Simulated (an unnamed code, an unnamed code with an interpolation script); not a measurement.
# K2PdCl4 (P4/mmm): what limits a Wannier interpolation of GW

Aim: vary the Wannier model and the GW settings for K2PdCl4 (P4/mmm) and see what the interpolated bands lose.

Program: the unnamed code. Level of theory: maximally localised Wannier functions, LDA, plane waves, PAW; PAW set soft_1. Results are calculated unless marked as measured.

This is a report of a sequence of runs, with most program output left out.

**1. The structure**

It takes space group P4/mmm (No. 123, tetragonal). Conventional cell: a = 7.026 Å, b = 7.026 Å, c = 4.080 Å, α = 90.00°, β = 90.00°, γ = 90.00°. K has 8 Cl at 3.22 Å nearest. Nearest to Pd lie 4 Cl at 2.31 Å. Nearest to Cl lie 1 Pd at 2.31 Å and 4 K at 3.22 Å. Farther neighbours and most contacts between anions are not listed.

The cell and positions come from the Crystallography Open Database and are kept as given unless a step says otherwise.

**2. Wannier model on 4×4×8**

The input, input.yaml:

```yaml
crystal:
  lattice:
    - [7.0259, 0.0, 0.0]
    - [0.0, 7.0259, 0.0]
    - [0.0, 0.0, 4.0797]
  atoms:
    - { symbol: K, position: [0.0, 0.5, 0.5] }
    - { symbol: K, position: [0.5, 0.0, 0.5] }
    - { symbol: Pd, position: [0.0, 0.0, 0.0] }
    - { symbol: Cl, position: [0.23214, 0.23214, 0.0] }
    - { symbol: Cl, position: [0.76786, 0.23214, 0.0] }
    - { symbol: Cl, position: [0.76786, 0.76786, 0.0] }
    - { symbol: Cl, position: [0.23214, 0.76786, 0.0] }
kpoints:
  mp_grid: { grid: [2, 2, 4] }
hamiltonian:
  xc: lda
  pseudopotentials: { kind: paw, paw: { folder: soft_1 }, xc_functional: pbe }
scf:
  occupations: { method: fixed }
  n_extra_bands: 107
output:
  wannier:
    kmesh: [4, 4, 8]
    projections: [{ species: Cl, l: p, shell: 3 }, { species: Pd, l: d, shell: 4 }]
    minimise: true
    write_hr: true
    seedname: w
    conv_tol: 1.0e-06
    max_iter: 20000
    stability_check: false
    disentanglement:
      window: [-0.84, 10.95]
      frozen_window: [-0.84, 6.39]
      conv_tol: 1.0e-08
```

Command:

```sh
dft run input.yaml --threads 8 --pin off --max-ram 18432MiB --backend cpu --events-out ev --progress --plain --runs-dir out
```

Wall time 14 s (8 threads of INTEL XEON PLATINUM 8581C at 2.10GHz (Emerald Rapids), shared host); peak memory 1.7 GiB.

The run ended with an error after its SCF cycle had converged; no result of it is taken.

The program's message: “Error: <dir> a combination of the trial orbitals is all but absent from every band inside the outer window at ik = 3: its weight there is 3.8e-15 of the largest combination's or less, which the comput …”

**3. Wannier model on 4×4×8**

Changes to input.yaml since step 2:

```diff
@@ -24,3 +24,6 @@
     kmesh: [4, 4, 8]
-    projections: [{ species: Cl, l: p, shell: 3 }, { species: Pd, l: d, shell: 4 }]
+    projections:
+      - { species: Cl, l: p, shell: 3 }
+      - { species: K, l: s, shell: 4 }
+      - { species: Pd, l: d, shell: 4 }
     minimise: true
@@ -32,4 +35,4 @@
     disentanglement:
-      window: [-0.84, 10.95]
-      frozen_window: [-0.84, 6.39]
+      window: [-0.84, 15.56]
+      frozen_window: [-0.84, 6.79]
       conv_tol: 1.0e-08
```

Run time: 14 s. Hardware: 8 threads; peak memory 1.7 GiB.

The run ended with an error after its SCF cycle had converged; no result of it is taken.

The program's message: “Error: <dir> a combination of the trial orbitals is all but absent from every band inside the outer window at ik = 4: its weight there is 4.2e-15 of the largest combination's or less, which the comput …”

**4. Wannier model on 4×4×8**

Localised functions give a small Hamiltonian that interpolates between mesh points at no cost.

Changes to input.yaml since step 3:

```diff
@@ -24,6 +24,3 @@
     kmesh: [4, 4, 8]
-    projections:
-      - { species: Cl, l: p, shell: 3 }
-      - { species: K, l: s, shell: 4 }
-      - { species: Pd, l: d, shell: 4 }
+    projections: [{ species: Cl, l: p, shell: 3 }, { species: Pd, l: d, shell: 4 }]
     minimise: true
@@ -35,4 +32,4 @@
     disentanglement:
-      window: [-0.84, 15.56]
-      frozen_window: [-0.84, 6.79]
+      window: [-2.21, 7.39]
+      frozen_window: [-2.21, 4.39]
       conv_tol: 1.0e-08
```

Elapsed: 13 s, on 8 threads; peak memory 1.7 GiB.

This step gave:

```
gauge-invariant spread     : 21.34 Å²
diagonal spread            : 7.58e-5 Å²
off-diagonal spread        : 0.3859 Å²
total spread               : 21.73 Å²
least projectability       : 0.7989
localisation steps         : 22
disentanglement steps      : 3
r.m.s. interpolation error : 8.66e-5 eV
r.m.s. error near the gap  : 1.09e-4 eV
```

Near the gap the model misses directly solved bands by 0.1 meV r.m.s. and by 1 meV at most in the window tested. This tests the starting bands, not the corrections carried with them.

Frozen up to 1.89 eV; above it the model need not follow the bands. The electronic bands at the labelled points (eV, zero at the valence-band top):

| point | band 29 | band 30 | band 31 | band 32 | band 33 |
| --- | --- | --- | --- | --- | --- |
| Γ | -0.87 | -0.79 | -0.08 | -0.08 | 2.20 |
| halfway | -0.92 | -0.62 | -0.09 | -0.05 | 2.04 |
| X | -0.90 | -0.53 | -0.10 | -0.02 | 1.90 |
| halfway | -0.88 | -0.32 | -0.07 | -0.02 | 1.63 |
| M | -0.87 | -0.20 | -0.03 | -0.03 | 1.39 |
| halfway | -0.90 | -0.43 | -0.06 | -0.06 | 1.83 |
| Γ | -0.87 | -0.79 | -0.08 | -0.08 | 2.20 |
| halfway | -0.69 | -0.50 | -0.20 | -0.20 | 2.21 |
| Z | -0.59 | -0.31 | -0.31 | -0.08 | 2.23 |
| halfway | -0.50 | -0.36 | -0.30 | -0.05 | 2.09 |
| R | -0.45 | -0.42 | -0.29 | -0.02 | 1.96 |
| halfway | -0.40 | -0.35 | -0.34 | -0.01 | 1.74 |
| A | -0.39 | -0.39 | -0.29 | 0.00 | 1.54 |
| halfway | -0.41 | -0.35 | -0.35 | -0.03 | 1.91 |
| Z | -0.59 | -0.31 | -0.31 | -0.08 | 2.23 |
| jump to X | -0.90 | -0.53 | -0.10 | -0.02 | 1.90 |
| halfway | -0.53 | -0.41 | -0.27 | -0.17 | 1.93 |
| R | -0.45 | -0.42 | -0.29 | -0.02 | 1.96 |
| jump to M | -0.87 | -0.20 | -0.03 | -0.03 | 1.39 |
| halfway | -0.43 | -0.25 | -0.23 | -0.23 | 1.46 |
| A | -0.39 | -0.39 | -0.29 | 0.00 | 1.54 |

The same for Kohn-Sham, solved directly:

| point | band 29 | band 30 | band 31 | band 32 | band 33 |
| --- | --- | --- | --- | --- | --- |
| Γ | -0.87 | -0.79 | -0.08 | -0.08 | 2.20 |
| X | -0.90 | -0.53 | -0.10 | -0.02 | 1.90 |
| M | -0.87 | -0.20 | -0.03 | -0.03 | 1.39 |
| Γ | -0.87 | -0.79 | -0.08 | -0.08 | 2.20 |
| Z | -0.59 | -0.31 | -0.31 | -0.08 | 2.23 |
| R | -0.45 | -0.42 | -0.29 | -0.02 | 1.96 |
| A | -0.39 | -0.39 | -0.29 | 0.00 | 1.54 |
| Z | -0.59 | -0.31 | -0.31 | -0.08 | 2.23 |
| X | -0.90 | -0.53 | -0.10 | -0.02 | 1.90 |
| R | -0.45 | -0.42 | -0.29 | -0.02 | 1.96 |
| M | -0.87 | -0.20 | -0.03 | -0.03 | 1.39 |
| A | -0.39 | -0.39 | -0.29 | 0.00 | 1.54 |

**5. Wannier model on 2×2×4**

Changes to input.yaml since step 4:

```diff
@@ -23,3 +23,3 @@
   wannier:
-    kmesh: [4, 4, 8]
+    kmesh: [2, 2, 4]
     projections: [{ species: Cl, l: p, shell: 3 }, { species: Pd, l: d, shell: 4 }]
```

Run time: 5.8 s. Hardware: 8 threads; peak memory 1.4 GiB.

Numbers from this step:

```
gauge-invariant spread     : 20.23 Å²
diagonal spread            : 7.66e-5 Å²
off-diagonal spread        : 0.4087 Å²
total spread               : 20.64 Å²
least projectability       : 0.7989
localisation steps         : 14
disentanglement steps      : 3
r.m.s. interpolation error : 0.002762 eV
r.m.s. error near the gap  : 0.003380 eV
```

Near the gap the model misses directly solved bands by 3.4 meV r.m.s. and by 22 meV at most in the window tested. This tests the starting bands, not the corrections carried with them.

Frozen up to 1.89 eV; above it the model need not follow the bands. Electronic bands along the path, in eV, zero at the valence-band top; v1 is the highest filled band, c1 the lowest empty one:

| point | v4 | v3 | v2 | v1 | c1 |
| --- | --- | --- | --- | --- | --- |
| Γ | -0.87 | -0.79 | -0.08 | -0.08 | 2.20 |
| halfway | -0.92 | -0.62 | -0.09 | -0.05 | 2.05 |
| X | -0.90 | -0.53 | -0.10 | -0.02 | 1.90 |
| halfway | -0.88 | -0.33 | -0.07 | -0.02 | 1.65 |
| M | -0.87 | -0.20 | -0.03 | -0.03 | 1.39 |
| halfway | -0.90 | -0.44 | -0.06 | -0.06 | 1.85 |
| Γ | -0.87 | -0.79 | -0.08 | -0.08 | 2.20 |
| halfway | -0.69 | -0.50 | -0.20 | -0.20 | 2.21 |
| Z | -0.59 | -0.31 | -0.31 | -0.08 | 2.23 |
| halfway | -0.50 | -0.36 | -0.30 | -0.05 | 2.10 |
| R | -0.45 | -0.42 | -0.29 | -0.02 | 1.96 |
| halfway | -0.40 | -0.35 | -0.34 | -0.01 | 1.75 |
| A | -0.39 | -0.39 | -0.29 | 0.00 | 1.54 |
| halfway | -0.41 | -0.35 | -0.35 | -0.03 | 1.93 |
| Z | -0.59 | -0.31 | -0.31 | -0.08 | 2.23 |
| jump to X | -0.90 | -0.53 | -0.10 | -0.02 | 1.90 |
| halfway | -0.53 | -0.41 | -0.27 | -0.17 | 1.93 |
| R | -0.45 | -0.42 | -0.29 | -0.02 | 1.96 |
| jump to M | -0.87 | -0.20 | -0.03 | -0.03 | 1.39 |
| halfway | -0.43 | -0.25 | -0.23 | -0.23 | 1.46 |
| A | -0.39 | -0.39 | -0.29 | 0.00 | 1.54 |

The same for Kohn-Sham, solved directly:

| point | v4 | v3 | v2 | v1 | c1 |
| --- | --- | --- | --- | --- | --- |
| Γ | -0.87 | -0.79 | -0.08 | -0.08 | 2.20 |
| X | -0.90 | -0.53 | -0.10 | -0.02 | 1.90 |
| M | -0.87 | -0.20 | -0.03 | -0.03 | 1.39 |
| Γ | -0.87 | -0.79 | -0.08 | -0.08 | 2.20 |
| Z | -0.59 | -0.31 | -0.31 | -0.08 | 2.23 |
| R | -0.45 | -0.42 | -0.29 | -0.02 | 1.96 |
| A | -0.39 | -0.39 | -0.29 | 0.00 | 1.54 |
| Z | -0.59 | -0.31 | -0.31 | -0.08 | 2.23 |
| X | -0.90 | -0.53 | -0.10 | -0.02 | 1.90 |
| R | -0.45 | -0.42 | -0.29 | -0.02 | 1.96 |
| M | -0.87 | -0.20 | -0.03 | -0.03 | 1.39 |
| A | -0.39 | -0.39 | -0.29 | 0.00 | 1.54 |

**6. A faulty Wannier input**

Changes to input.yaml since step 5:

```diff
@@ -31,5 +31,2 @@
     stability_check: false
-    disentanglement:
-      window: [-2.21, 7.39]
-      frozen_window: [-2.21, 4.39]
-      conv_tol: 1.0e-08
+    disentanglement: { window: [-2.21, 7.39] }
```

Elapsed: 5.4 s, on 8 threads; peak memory 1.4 GiB; 37 s of CPU time.

This step gave:

- gauge-invariant spread: 20.20 Å²
- diagonal spread: 1.20e-4 Å²
- off-diagonal spread: 0.3927 Å²
- total spread: 20.59 Å²
- least projectability: 0.7989
- localisation steps: 14
- disentanglement steps: 22
- r.m.s. interpolation error: 0.004821 eV
- r.m.s. error near the gap: 0.003645 eV

No frozen window. Electronic bands along the path, in eV, zero at the valence-band top; v1 is the highest filled band, c1 the lowest empty one:

| point | v4 | v3 | v2 | v1 | c1 |
| --- | --- | --- | --- | --- | --- |
| Γ | -0.87 | -0.79 | -0.08 | -0.08 | 2.20 |
| halfway | -0.91 | -0.62 | -0.09 | -0.05 | 2.05 |
| X | -0.90 | -0.53 | -0.10 | -0.02 | 1.90 |
| halfway | -0.88 | -0.33 | -0.07 | -0.02 | 1.65 |
| M | -0.87 | -0.20 | -0.03 | -0.03 | 1.39 |
| halfway | -0.90 | -0.44 | -0.06 | -0.06 | 1.85 |
| Γ | -0.87 | -0.79 | -0.08 | -0.08 | 2.20 |
| halfway | -0.69 | -0.50 | -0.20 | -0.20 | 2.21 |
| Z | -0.59 | -0.31 | -0.31 | -0.08 | 2.23 |
| halfway | -0.50 | -0.36 | -0.30 | -0.05 | 2.10 |
| R | -0.45 | -0.42 | -0.29 | -0.02 | 1.96 |
| halfway | -0.40 | -0.35 | -0.34 | -0.01 | 1.75 |
| A | -0.39 | -0.39 | -0.29 | 0.00 | 1.54 |
| halfway | -0.41 | -0.35 | -0.35 | -0.03 | 1.93 |
| Z | -0.59 | -0.31 | -0.31 | -0.08 | 2.23 |
| jump to X | -0.90 | -0.53 | -0.10 | -0.02 | 1.90 |
| halfway | -0.53 | -0.41 | -0.27 | -0.17 | 1.93 |
| R | -0.45 | -0.42 | -0.29 | -0.02 | 1.96 |
| jump to M | -0.87 | -0.20 | -0.03 | -0.03 | 1.39 |
| halfway | -0.43 | -0.25 | -0.23 | -0.23 | 1.46 |
| A | -0.39 | -0.39 | -0.29 | 0.00 | 1.54 |

The same for Kohn-Sham, solved directly:

(Unchanged from step 5.)

The fault put into this input: nothing frozen.

**7. G0W0: 2×2×4 mesh, 757 empty bands, screening to 140 eV, PAW set soft_1 files**

G0W0 replaces the xc potential by the self-energy, built once from these orbitals. Only a window of levels is corrected, while the sums run over the empty bands that the input names.

This step: G0W0 on LDA, plane waves, PAW; PAW set soft_1.

input.yaml, the sections that differ from step 6:

```yaml
scf:
  occupations: { method: fixed }
gw:
  n_empty_bands: 757
  ecut_chi: 140.0
  qp_bands: [v16, c1]
  screening: { model: contour_deformation }
# crystal, kpoints, hamiltonian: as in step 6
# output: removed
```

It took 4.4 min on 8 threads; peak memory 7.5 GiB.

The G0W0 gap on the mesh is 3.664 eV.

**8. G0W0: 2×2×4 mesh, 352 empty bands, screening to 84 eV, PAW set soft_1 files**

Changes to input.yaml since step 7:

```diff
@@ -21,4 +21,4 @@
 gw:
-  n_empty_bands: 757
-  ecut_chi: 140.0
+  n_empty_bands: 352
+  ecut_chi: 84
   qp_bands: [v16, c1]
```

Elapsed: 59 s, on 8 threads; peak memory 2.7 GiB.

The G0W0 gap on the mesh is 3.667 eV.

**9. G0W0: 2×2×4 mesh, 757 empty bands, screening to 140 eV, plasmon pole, PAW set soft_1 files**

Changes to input.yaml since step 8:

```diff
@@ -21,5 +21,5 @@
 gw:
-  n_empty_bands: 352
-  ecut_chi: 84
+  n_empty_bands: 757
+  ecut_chi: 140.0
   qp_bands: [v16, c1]
-  screening: { model: contour_deformation }
+  screening: { model: godby_needs }
```

Wall time 9.1 min (8 threads); peak memory 7.6 GiB.

The G0W0 gap on the mesh is 3.753 eV.

**10. Interpolated results**

Times are wall times on 8 threads of INTEL XEON PLATINUM 8581C at 2.10GHz (Emerald Rapids), shared host, good to a factor of about two.

| GW mesh | empty bands | cutoff (eV) | frequency | gap on mesh (eV) | gap over zone (eV) | direct gap (eV) | valence width (eV) | GW time |
| --- | --- | --- | --- | --- | --- | --- | --- | --- |
| 2×2×4 | 757 | 140 | contour deformation | 3.664 | 3.664 | 3.849 | 4.496 | 4.4 min |
| 2×2×4 | 352 | 84 | contour deformation | 3.667 | 3.667 | 3.845 | 4.531 | 59 s |
| 2×2×4 | 757 | 140 | plasmon pole | 3.753 | 3.753 | 3.951 | 4.846 | 9.1 min |

**11. Summary of results**

```json
{"2×2×4 mesh, 757 empty bands, screening to 140 eV, PAW set soft_1 files": "3.66 eV", "2×2×4 mesh, 352 empty bands, screening to 84 eV, PAW set soft_1 files": "3.67 eV", "2×2×4 mesh, 757 empty bands, screening to 140 eV, plasmon pole, PAW set soft_1 files": "3.75 eV"}
```

**Reading.** The largest change, +0.09 eV in the gap over the zone, comes with 2×2×4 mesh, 757 empty bands, screening to 140 eV, plasmon pole, PAW set soft_1 files. The first run is a reference, not a converged one, and where a row moves several settings no single cause can be named. Nothing frozen (2×2×4): the miss near the gap goes from 3 (the model on 2×2×4) to 4 meV and the total spread from 20.6 to 20.6 Å². With 2×2×4 mesh, 352 empty bands, screening to 84 eV, PAW set soft_1 files the gap over the zone moves by +0.003 eV and that on the mesh by +0.003 eV. With 2×2×4 mesh, 757 empty bands, screening to 140 eV, plasmon pole, PAW set soft_1 files the gap over the zone moves by +0.09 eV and that on the mesh by +0.09 eV. Gaps over the zone and on the mesh differ where an edge lies off the mesh, or where a GW run starts from another density: the starting gap over the zone is 1.390 eV, on the GW meshes it is 1.390 eV. The 2×2×4 mesh is coarse for this cell (its supercell is 14 Å along the shortest edge). The RPA ε∞ on it, from the LDA start, is 2.38 and 2.91; such meshes misread the long-range screening, most where the gap is narrow. The runs have no spin polarisation. For a closed low-spin shell that is the natural state; where a d or f shell is open it is a constraint, and the gap is then not the crystal's own. With d states at the gap, one-shot GW leans hard on its start. The many-body steps are scalar-relativistic: spin-orbit coupling is not in them.

[Paths, hosts, dates, memory and timing lines, banners, echoed tables and standing remarks are left out of the program output.]

[Logs are printed without paths, hosts, clocks, repeated set-up lines and the standing remarks that a program may print on its own settings, such as how far it seeks lower states.]

[Runs of the session that timed out or met a known fault of the program may be left out.]

[Hosts, paths, dates, database ids (printed as entryN), source tags and the programs' standing remarks are cut or masked in the printed files.]
